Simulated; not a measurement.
# Ir_Al in Al2O3 (R-3c), charge +1

How does the lattice of Al2O3 (R-3c) respond to Ir_Al at charge +1, and which states lie at the filling edge? The model is a cell of 80 host atoms with 1 Al taken out and 1 Ir put in.

Main program and level: unnamed code; plane-wave PAW DFT, PBEsol; relaxation and single points of a defect supercell at fixed charge in a uniform background.

**1. Starting point**

The cell holds 80 atoms: 31 Al, 1 Ir and 48 O. Its edges and angles: a = 10.280 Å, b = 10.280 Å, c = 10.280 Å, α = 55.3°, β = 55.3°, γ = 55.3°. It derives from Al2O3 (space group R-3c). Nearest the centre at fractional (0.426, 0.426, 0.426): Ir2 at 0.00 Å, O26 at 1.86 Å, O20 at 1.86 Å, O49 at 1.86 Å, O18 at 1.97 Å, O25 at 1.97 Å, O47 at 1.97 Å, Al1 at 2.66 Å. The cell carries charge +1.

As a file:

```xyz
80
Lattice="4.7739 2.7562 8.6765 -4.7739 2.7562 8.6765 0.0000 -5.5124 8.6765" Properties=species:S:1:pos:R:3 pbc="T T T"
Al    0.0000    0.0000    8.4326
Ir    0.0000    0.0000   11.0896
Al    0.0000    0.0000    1.9252
Al    0.0000    0.0000    4.5822
O     0.9268   -1.3781    5.4228
O     1.6569    0.1136    7.5920
O    -1.6569   -0.1136    5.4228
O     0.7301    1.4917    5.4228
O    -0.7301   -1.4917    7.5920
O    -0.9268    1.3781    7.5920
Al    0.0000   -2.7562   12.7708
Al    0.0000   -2.7562   15.4279
Al    0.0000   -2.7562    6.2634
Al    0.0000   -2.7562    8.9205
O     0.9268   -4.1343    9.7611
O     1.6569   -2.6426   11.9302
O    -1.6569   -2.8698    9.7611
O     0.7301   -1.2645    9.7611
O    -0.7301   -4.2479   11.9302
O    -0.9268   -1.3781   11.9302
Al   -2.3869    1.3781   12.7708
Al   -2.3869    1.3781   15.4279
Al   -2.3869    1.3781    6.2634
Al   -2.3869    1.3781    8.9205
O    -1.4601    0.0000    9.7611
O    -0.7301    1.4917   11.9302
O    -4.0438    1.2645    9.7611
O    -1.6569    2.8698    9.7611
O    -3.1170   -0.1136   11.9302
O    -3.3137    2.7562   11.9302
Al   -2.3869   -1.3781   17.1091
Al   -2.3869   -1.3781   19.7662
Al   -2.3869   -1.3781   10.6017
Al   -2.3869   -1.3781   13.2588
O    -1.4601   -2.7562   14.0994
O    -0.7301   -1.2645   16.2685
O    -4.0438   -1.4917   14.0994
O    -1.6569    0.1136   14.0994
O    -3.1170   -2.8698   16.2685
O    -3.3137    0.0000   16.2685
Al    2.3869    1.3781   12.7708
Al    2.3869    1.3781   15.4279
Al    2.3869    1.3781    6.2634
Al    2.3869    1.3781    8.9205
O     3.3137    0.0000    9.7611
O     4.0438    1.4917   11.9302
O     0.7301    1.2645    9.7611
O     3.1170    2.8698    9.7611
O     1.6569   -0.1136   11.9302
O     1.4601    2.7562   11.9302
Al    2.3869   -1.3781   17.1091
Al    2.3869   -1.3781   19.7662
Al    2.3869   -1.3781   10.6017
Al    2.3869   -1.3781   13.2588
O     3.3137   -2.7562   14.0994
O     4.0438   -1.2645   16.2685
O     0.7301   -1.4917   14.0994
O     3.1170    0.1136   14.0994
O     1.6569   -2.8698   16.2685
O     1.4601    0.0000   16.2685
Al    0.0000    2.7562   17.1091
Al    0.0000    2.7562   19.7662
Al    0.0000    2.7562   10.6017
Al    0.0000    2.7562   13.2588
O     0.9268    1.3781   14.0994
O     1.6569    2.8698   16.2685
O    -1.6569    2.6426   14.0994
O     0.7301    4.2479   14.0994
O    -0.7301    1.2645   16.2685
O    -0.9268    4.1343   16.2685
Al    0.0000    0.0000   21.4474
Al    0.0000    0.0000   24.1045
Al    0.0000    0.0000   14.9400
Al    0.0000    0.0000   17.5970
O     0.9268   -1.3781   18.4376
O     1.6569    0.1136   20.6068
O    -1.6569   -0.1136   18.4376
O     0.7301    1.4917   18.4376
O    -0.7301   -1.4917   20.6068
O    -0.9268    1.3781   20.6068
```

The host's dielectric constants go in as inputs: (3.30, 3.30, 3.26) for the electrons alone, (9.72, 9.72, 11.81) with the ions, computed on the host (DFPT, PBEsol).

The cell's shortest repeat is 9.5 Å.

The run is spin-polarised, with the moment locked to 1 μB.

**2. Relaxation, PBEsol**

Each atom starts 0.05 Å or so off its site in a random direction: a symmetric start keeps its symmetry, and would miss off-centre moves and Jahn–Teller distortions. Forces are taken at the zone centre alone. The cell holds 1 electron fewer than the neutral one, with a uniform background that keeps it neutral on the whole. The electron count is odd, so at least one spin is unpaired; this run locks the moment at 1 μB.

qp1_M1.relax/input.yaml

```yaml
crystal:
  lattice:
    - [2.38693371, 1.37809682, 4.33826903]
    - [-2.38693371, 1.37809682, 4.33826903]
    - [0.0, -2.75619364, 4.33826903]
  atoms:
    - { symbol: Al, position: [0.64792089, 0.64792089, 0.64792089] }
    - { symbol: Al, position: [0.85207911, 0.85207911, 0.85207911] }
    - { symbol: Al, position: [0.14792089, 0.14792089, 0.14792089] }
    - { symbol: Al, position: [0.35207911, 0.35207911, 0.35207911] }
    - { symbol: O, position: [0.44414023, 0.05585977, 0.75] }
    - { symbol: O, position: [0.94414023, 0.25, 0.55585977] }
    - { symbol: O, position: [0.05585977, 0.75, 0.44414023] }
    - { symbol: O, position: [0.75, 0.44414023, 0.05585977] }
    - { symbol: O, position: [0.25, 0.55585977, 0.94414023] }
    - { symbol: O, position: [0.55585977, 0.94414023, 0.25] }
  supercell: [2, 2, 2]
  defects: [{ substitution: { at: 1, symbol: Ir } }]
total_charge: 1
basis:
  ecutwfc: 420
  xc_grid: 2
hamiltonian:
  xc: pbesol
kpoints:
  mp_grid: { grid: [1, 1, 1] }
magnetization:
  spin_polarized: true
  initial_magnetization: 1
  spin_locking: { lock_magnetization: hard }
scf:
  occupations: { method: fixed }
  max_iter: 60
output:
  forces: true
  charged_corrections: { epsilon: [3.3, 3.3, 3.26], static_epsilon: [9.72, 9.72, 11.81] }
relax:
  f_tol: 0.01
  max_steps: 80
  random_displacement: { amplitude: 0.05, seed: 3775 }
checkpoint:
  write: "../qp1_M1.relax.run"
  compress: false
  write_wavefunctions: true
  write_every: 100000
```

On the command line:

```
dft run input.yaml --threads 2 --pin off --max-ram 3768MiB --backend cpu --events-out ev --progress --plain --runs-dir out
```

Numbers of over 12 decimals in the logs are rounded to 6 here.

Output:

```text
[... repeated set-up lines and file paths are left out, and long positions are rounded to six places ...]
Engine: dft, aarch64-unknown-linux-gnu
Pseudopotentials: kind: paw
Pseudopotential: Al, paw, valence charge 3, recommended cutoff 420 eV (normal), Al.paw
Pseudopotential: Ir, paw, valence charge 17, recommended cutoff 420 eV (normal), Ir.paw
Pseudopotential: O, paw, valence charge 6, recommended cutoff 420 eV (normal), O.paw
Functional definition: PBEsol
  exchange = pbesol_x
  correlation = pbesol_c
Crystal: 80 atoms, lattice volume = 684.980 Å³
Basis set: ecut = 420 eV, 13367 PW (Γ), exchange–correlation on 144×144×144 points (8 copies of the dense FFT grid, shifted against one another)
Bands: 279, of which v1, the nominal top of the filled ones, is band 199 counted from 1 (198 counted from 0)
Symmetry: 1 space group operations
k-points: 1
Non-local potential: Al, projectors of the file, l = 0: 2, l = 1: 2, l = 2: 1
Non-local potential: Ir, projectors of the file, l = 0: 3, l = 1: 2, l = 2: 2, l = 3: 1
Non-local potential: O, projectors of the file, l = 0: 2, l = 1: 2, l = 2: 1
PAW form: soft (Blöchl's): semilocal exchange-correlation on the pseudo side does not see the compensation charge
PAW frozen core: Al, regenerated for the run's functional, and the local potential with it (the file was generated under x = pbe(κ = 0.804, μ = 0.219515), c = pbe(β = 0.066725))
PAW frozen core: Ir, regenerated for the run's functional, and the local potential with it (the file was generated under x = pbe(κ = 0.804, μ = 0.219515), c = pbe(β = 0.066725))
PAW frozen core: O, regenerated for the run's functional, and the local potential with it (the file was generated under x = pbe(κ = 0.804, μ = 0.219515), c = pbe(β = 0.066725))
PAW one-centre angular grid: Al, 110 points (default); XC on 64 Gauss nodes
PAW one-centre angular grid: Ir, 590 points (default); XC on 64 Gauss nodes
PAW one-centre angular grid: O, 110 points (default); XC on 64 Gauss nodes
Initial density: superposition of atomic densities (chi_scale 0.1, normalization cell, long waves kept (reshape's long-wave potential 0.33 eV rms))
Starting moments: Σ|m| = 1 μB on 80 of 80 sites
Initial wavefunctions: pseudopotential atomic-orbital guess
Functional: x = pbesol(κ = 0.804, μ = 0.123457), c = pbesol(β = 0.046)
SCF iter   1: F=—  HF=-55133.009605 eV  |F-HF|=—  |Δ(HF+E_count)|=         —  Δρ=6.05e-2 (↑6.05e-2 ↓5.95e-2)  dr2=9.58e1  dr2_m=2.55e-1  M=1.000 μB ∫|m|=1.019 μB  β_m=0.30  ethr=3.10e-3  ⟨swp⟩=5.0  Hψ=1684  notcnv=0  defer=156
preconditioner: auto → Resta (q_TF=auto, 2.491 Å⁻¹)  ε∞=3.4  [insulator: Δε(μ)=0.104 eV  Ē_g=18.118 eV  n_scr=174 (ndim 8)  ℏωp=28.0 eV  f_vac=0.000  ε∞_Penn≈3.4]
spin=Collinear: Resta preconditioning applied to the charge; magnetization (m = ρ↑ − ρ↓) channel mixes plain (no charge-response kernel on spin).
SCF iter   2: F=—  HF=-55111.069863 eV  |F-HF|=—  |Δ(HF+E_count)|=    2.19e1  Δρ=3.08e-2 (↑3.08e-2 ↓3.03e-2)  dr2=2.43e1  dr2_m=1.78e-1  M=1.000 μB ∫|m|=1.025 μB  β_m=0.44  ethr=3.10e-3  ⟨swp⟩=2.0  Hψ=974  notcnv=0  defer=156
SCF iter   3: F=—  HF=-55104.450625 eV  |F-HF|=—  |Δ(HF+E_count)|=    6.62e0  Δρ=1.30e-2 (↑1.30e-2 ↓1.30e-2)  dr2=2.15e0  dr2_m=3.60e-2  M=1.000 μB ∫|m|=1.052 μB  β_m=0.68  ethr=3.10e-3  ⟨swp⟩=2.5  Hψ=837  notcnv=0  defer=155
SCF iter   4: F=—  HF=-55104.141221 eV  |F-HF|=—  |Δ(HF+E_count)|=   3.09e-1  Δρ=6.12e-3 (↑2.61e-3 ↓6.12e-3)  dr2=2.97e-1  dr2_m=4.04e-2  M=1.000 μB ∫|m|=1.054 μB  β_m=0.56  ethr=5.43e-4  ⟨swp⟩=2.0  Hψ=583  notcnv=0  defer=157
SCF iter   5: F=—  HF=-55104.095759 eV  |F-HF|=—  |Δ(HF+E_count)|=   4.55e-2  Δρ=1.00e-3 (↑7.33e-4 ↓1.00e-3)  dr2=1.07e-2  dr2_m=6.57e-4  M=1.000 μB ∫|m|=1.054 μB  β_m=0.60  ethr=7.47e-5  ⟨swp⟩=3.0  Hψ=806  notcnv=0  defer=157
SCF iter   6: F=—  HF=-55104.100114 eV  |F-HF|=—  |Δ(HF+E_count)|=   4.36e-3  Δρ=5.13e-4 (↑3.54e-4 ↓5.13e-4)  dr2=2.69e-3  dr2_m=2.20e-4  M=1.000 μB ∫|m|=1.054 μB  β_m=0.66  ethr=2.70e-6  ⟨swp⟩=2.0  Hψ=804  notcnv=0  defer=157
SCF iter   7: F=—  HF=-55104.101087 eV  |F-HF|=—  |Δ(HF+E_count)|=   9.73e-4  Δρ=2.92e-4 (↑1.56e-4 ↓2.92e-4)  dr2=7.87e-4  dr2_m=8.30e-5  M=1.000 μB ∫|m|=1.054 μB  β_m=0.64  ethr=6.77e-7  ⟨swp⟩=2.0  Hψ=805  notcnv=0  defer=157
SCF iter   8: F=—  HF=-55104.101888 eV  |F-HF|=—  |Δ(HF+E_count)|=   8.01e-4  Δρ=5.83e-5 (↑4.03e-5 ↓5.83e-5)  dr2=5.76e-5  dr2_m=2.52e-6  M=1.000 μB ∫|m|=1.054 μB  β_m=0.80  ethr=1.98e-7  ⟨swp⟩=2.0  Hψ=892  notcnv=0  defer=154
SCF iter   9: F=—  HF=-55104.101917 eV  |F-HF|=—  |Δ(HF+E_count)|=   2.89e-5  Δρ=2.77e-5 (↑2.57e-5 ↓2.77e-5)  dr2=1.56e-5  dr2_m=8.48e-8  M=1.000 μB ∫|m|=1.054 μB  β_m=0.70  ethr=1.45e-8  ⟨swp⟩=2.0  Hψ=798  notcnv=0  defer=154
SCF iter  10: F=-55104.101915 eV  HF=-55104.101915 eV  |F-HF|=2.68e-7  |Δ(HF+E_count)|=   1.92e-6  Δρ=6.69e-6 (↑5.45e-6 ↓6.69e-6)  dr2=6.67e-7  dr2_m=2.07e-8  M=1.000 μB ∫|m|=1.054 μB  ethr=6.30e-10  ⟨swp⟩=2.0  Hψ=1703  notcnv=0
SCF 1 converged in 10 iterations: F = -55104.101915 eV  dr2 = 6.67e-7
  greatest PAW one-centre occupation: 1.000 electrons in one spin orbital (limit 2), on the Ir atom at site 1 (counted from 0), in its partial waves of l = 0
relax step   1: F+E_penalty+E_count = -55104.10191452 eV  Δ(F+E_penalty+E_count) = +0.000e0 eV  max|allowed force component| = 3.627e0 eV/Å  Δτ_max = 0.0000 Å  (10 SCF iters, dr2 threshold 2.50e-6 eV, accepted)
[... the SCF cycles and remarks between the steps are left out from here to the last step ...]
relax step   2: F+E_penalty+E_count = -55106.11828923 eV  Δ(F+E_penalty+E_count) = -2.016e0 eV  max|allowed force component| = 1.821e0 eV/Å  Δτ_max = 0.0911 Å  (7 SCF iters, dr2 threshold 1.00e-4 eV, accepted)
relax step   3: F+E_penalty+E_count = -55107.00184029 eV  Δ(F+E_penalty+E_count) = -8.836e-1 eV  max|allowed force component| = 1.276e-1 eV/Å  Δτ_max = 0.0967 Å  (8 SCF iters, dr2 threshold 1.00e-4 eV, accepted)
relax step   4: F+E_penalty+E_count = -55107.00895847 eV  Δ(F+E_penalty+E_count) = -7.118e-3 eV  max|allowed force component| = 3.363e-2 eV/Å  Δτ_max = 0.0114 Å  (7 SCF iters, dr2 threshold 1.02e-6 eV, accepted)
relax step   5: F+E_penalty+E_count = -55107.00928540 eV  Δ(F+E_penalty+E_count) = -3.269e-4 eV  max|allowed force component| = 1.501e-2 eV/Å  Δτ_max = 0.0058 Å  (9 SCF iters, accepted)
SCF iter   1: F=—  HF=-55107.008759 eV  |F-HF|=—  |Δ(HF+E_count)|=         —  Δρ=6.06e-5 (↑4.95e-5 ↓6.06e-5)  dr2=4.90e-5  dr2_m=3.21e-6  M=1.000 μB ∫|m|=1.054 μB  β_m=0.30  ethr=1.01e-6  ⟨swp⟩=5.0  Hψ=1085  notcnv=0  defer=155
SCF iter   2: F=—  HF=-55107.009363 eV  |F-HF|=—  |Δ(HF+E_count)|=   6.04e-4  Δρ=3.56e-5 (↑3.49e-5 ↓3.56e-5)  dr2=2.12e-5  dr2_m=8.63e-7  M=1.000 μB ∫|m|=1.054 μB  β_m=0.52  ethr=1.24e-8  ⟨swp⟩=1.0  Hψ=574  notcnv=0  defer=152
SCF iter   3: F=—  HF=-55107.009358 eV  |F-HF|=—  |Δ(HF+E_count)|=   5.46e-6  Δρ=1.87e-5 (↑1.08e-5 ↓1.87e-5)  dr2=3.58e-6  dr2_m=3.68e-7  M=1.000 μB ∫|m|=1.054 μB  β_m=0.51  ethr=5.34e-9  ⟨swp⟩=2.0  Hψ=699  notcnv=0  defer=152
SCF iter   4: F=—  HF=-55107.009357 eV  |F-HF|=—  |Δ(HF+E_count)|=   6.29e-7  Δρ=5.47e-6 (↑3.15e-6 ↓5.47e-6)  dr2=2.53e-7  dr2_m=3.12e-8  M=1.000 μB ∫|m|=1.054 μB  β_m=0.61  ethr=9.02e-10  ⟨swp⟩=2.0  Hψ=782  notcnv=0  defer=152
SCF iter   5: F=-55107.009357 eV  HF=-55107.009357 eV  |F-HF|=2.58e-8  |Δ(HF+E_count)|=   2.57e-8  Δρ=1.43e-6 (↑1.37e-6 ↓1.43e-6)  dr2=4.65e-8  dr2_m=3.70e-10  M=1.000 μB ∫|m|=1.054 μB  ethr=2.52e-11  ⟨swp⟩=4.0  Hψ=1364  notcnv=0
SCF 6 converged in 5 iterations: F = -55107.009357 eV  dr2 = 4.65e-8
relax step   6: F+E_penalty+E_count = -55107.00935706 eV  Δ(F+E_penalty+E_count) = -7.166e-5 eV  max|allowed force component| = 4.373e-3 eV/Å  Δτ_max = 0.0013 Å  (5 SCF iters, accepted)
NSCF: frozen V_eff on 1 k-points
the band table was solved once a step of the walk had ended and its energy, with any forces and stress, was formed, with the checks that follow a solve (2876 applications of the Hamiltonian). They found nothing against the state; [...]
SCF converged after 5 iterations
Magnetization: 1.0000 μB (199.0000 up, 198.0000 down)
Absolute magnetization: 1.0579 μB (∫|ρ↑−ρ↓|, with the PAW one-centre terms)
Spin contamination: 0.0010 ħ² per cell (⟨S²⟩ above its minimum at these occupations)
Per-site moments (μB) at R_I (Å): [(0.000781677, 0.751027), (0.447799, 0.813402), (0.000110823, 0.767166), [... 77 left out ...]
Free energy (F): -55107.009357 eV
Harris-Foulkes:  -55107.009357 eV  (|F-HF|=2.58e-8)
Internal energy: -55107.009357 eV  (E = F + TS)
E sigma→0 (E₀):  -55107.009357 eV
Fermi energy:    9.212796 (↑ 9.004380, ↓ 9.212796) eV
--- Per-component energies (eV) ---
  E_band       = 209.748168
  E_kinetic    = 10010.204377
  E_local      = -18425.933365  (includes V_loc(G=0)·N_el)
  E_nonlocal   = 2679.300834
  E_hartree    = 6917.732670
  E_xc         = -5061.131812
  E_vxc        = -5794.825660  (∫ρ·V_xc dr)
  E_paw        = -30527.927125  (= ΣΔE_a)
  E_vpaw       = -2094.585772  (= ΣTr[D̂ρ^β])
  E_aug_tail   = 0.121227  (compensation charges beyond the density's cutoff)
  E_ewald      = -20701.928577
  E_core_change = 2.552414  (= ΣΔE_core)
  E_smearing   = -0.000000  (= −TS)
  E_closure    = 0.000000  (closes the sum)
  E_deformation_potential = 18.894284  (in the stress; not in F)
  Σ components = -55107.009357   (vs F -55107.009357, Δ=0.00e0)
--- Forces (eV/Å), atoms counted from 1 ---
  atom   1  Al     0.00071215     0.00254752     0.00092276
  atom   2  Ir     0.00330628    -0.00167490    -0.00232907
  [... 15 atoms left out ...]
  atom  18  O     -0.00133833     0.00437326     0.00157667
  [... 1 atom left out ...]
  atom  20  O     -0.00200088    -0.00423104     0.00233207
  [... 4 atoms left out ...]
  atom  25  O      0.00239171     0.00041944    -0.00073479
  atom  26  O      0.00027348     0.00076784     0.00084882
  [... 6 atoms left out ...]
  atom  33  Al     0.00127237     0.00014938     0.00330156
  [... 13 atoms left out ...]
  atom  47  O      0.00192082    -0.00052138    -0.00432898
  [... 1 atom left out ...]
  atom  49  O     -0.00190216    -0.00065014    -0.00245406
  [... 13 atoms left out ...]
  atom  63  Al     0.00068238    -0.00147301    -0.00053312
  [... 17 atoms left out ...]
  max |Σ_I F_I| component: 5.24e-5 eV/Å
--- Charged-cell corrections in eV (Makov–Payne, q = +1.000 e, ε = [9.720, 9.720, 11.810]) ---
  F (periodic)     = -55107.009357  (uncorrected; the corrections below are reported, never added to it)
  E_corr1          = +0.227441  (monopole, q²α_M/2ε̄L, of the cell on which ε is isotropic)
  F Makov-Payne    = -55106.781916  (F + E_corr1; no measured alignment; for a localised charge, not one spread in a band: unchecked)
  no potential alignment in this run, which stands beside a crystal: run the host's input off dft write-host-input, and read the two finished runs by dft place-levels (neither reads a slab, a wire or a sheet, whose cell leaves a vacuum)
--- Band table (eV) ---
  k-point 0 ↑: bands = ["-83.5771", "-40.9782", "-40.2935", "-40.2789", [... 271 left out ...] "20.7288", "20.7462", "20.8631", "20.8635"]
  k-point 0 ↓: bands = ["-83.2327", "-40.2880", "-39.9999", "-39.9925", [... 271 left out ...] "20.7336", "20.7567", "20.8670", "20.8675"]
--- Relaxed structure (6 steps of the walk, 6 accepted, 0 SCFs on fresh bases) ---
  F+E_penalty+E_count = -55107.00935706 eV   max|allowed force component| = 4.373e-3 eV/Å
  atoms:
    - { symbol: Al, position: [0.319501, 0.318970, 0.319401] }
    - { symbol: Ir, position: [0.423623, 0.423004, 0.423424] }
    [... 15 atoms left out ...]
    - { symbol: O, position: [0.376677, 0.212655, 0.530139] }
    [... 1 atom left out ...]
    - { symbol: O, position: [0.272858, 0.470903, 0.634915] }
    [... 4 atoms left out ...]
    - { symbol: O, position: [0.213276, 0.529739, 0.376437] }
    - { symbol: O, position: [0.471620, 0.634602, 0.272484] }
    [... 6 atoms left out ...]
    - { symbol: Al, position: [0.066698, 0.577566, 0.578545] }
    [... 13 atoms left out ...]
    - { symbol: O, position: [0.530350, 0.376090, 0.213134] }
    [... 1 atom left out ...]
    - { symbol: O, position: [0.635254, 0.272096, 0.471341] }
    [... 13 atoms left out ...]
    - { symbol: Al, position: [0.578155, 0.578248, 0.066496] }
    [... 17 atoms left out ...]
```

It took 2 min on 2 threads of Arm Neoverse V2, shared host; peak memory 1.5 GiB.

Step by step:

```tsv
step	energy less that of the first step (eV)	largest force component (eV/Å)
1	0.0000	3.6266
2	-2.0164	1.8214
3	-2.8999	0.1276
4	-2.9070	0.0336
5	-2.9074	0.0150
6	-2.9074	0.0044
```

The atoms that moved most (Å, from the sites as typed, ahead of the random displacement, the mean shift of all atoms taken out):

```tsv
atom	dx	dy	dz	length
Al1	0.000	0.000	-0.121	0.121
O49	0.074	0.017	0.033	0.083
O26	-0.051	0.056	0.033	0.082
O20	-0.022	-0.071	0.033	0.081
O25	-0.054	-0.027	-0.047	0.076
O18	0.050	-0.033	-0.047	0.076
O47	0.003	0.059	-0.046	0.075
Ir2	0.000	0.000	-0.069	0.069
```

The largest force component ends at 0.0044 eV/Å, within the tolerance of 0.01 eV/Å. The energy fell by 2.91 eV, counted from the randomly displaced start.

Neighbours of Ir2 at the end:

```tsv
atom	distance (Å)
O20	1.972
O49	1.973
O26	1.973
O47	1.999
O18	2.000
O25	2.000
Al1	2.709
Al53	2.850
Al33	2.851
Al63	2.851
```

[end of part 1 of 2]

[Logs are printed without paths, hosts, clocks, repeated set-up lines and the standing remarks that a program may print on its own settings, such as how far it seeks lower states.]

[Hosts, paths, dates, database ids (printed as entryN), source tags and the programs' standing remarks are cut or masked in the printed files.]

[A defect's name tells the site on which it was built; relaxed atoms can leave that site.]

[For some hosts the program warned that the k-mesh of the response run may be too coarse for force constants and the static dielectric constant; such warnings are not shown here.]
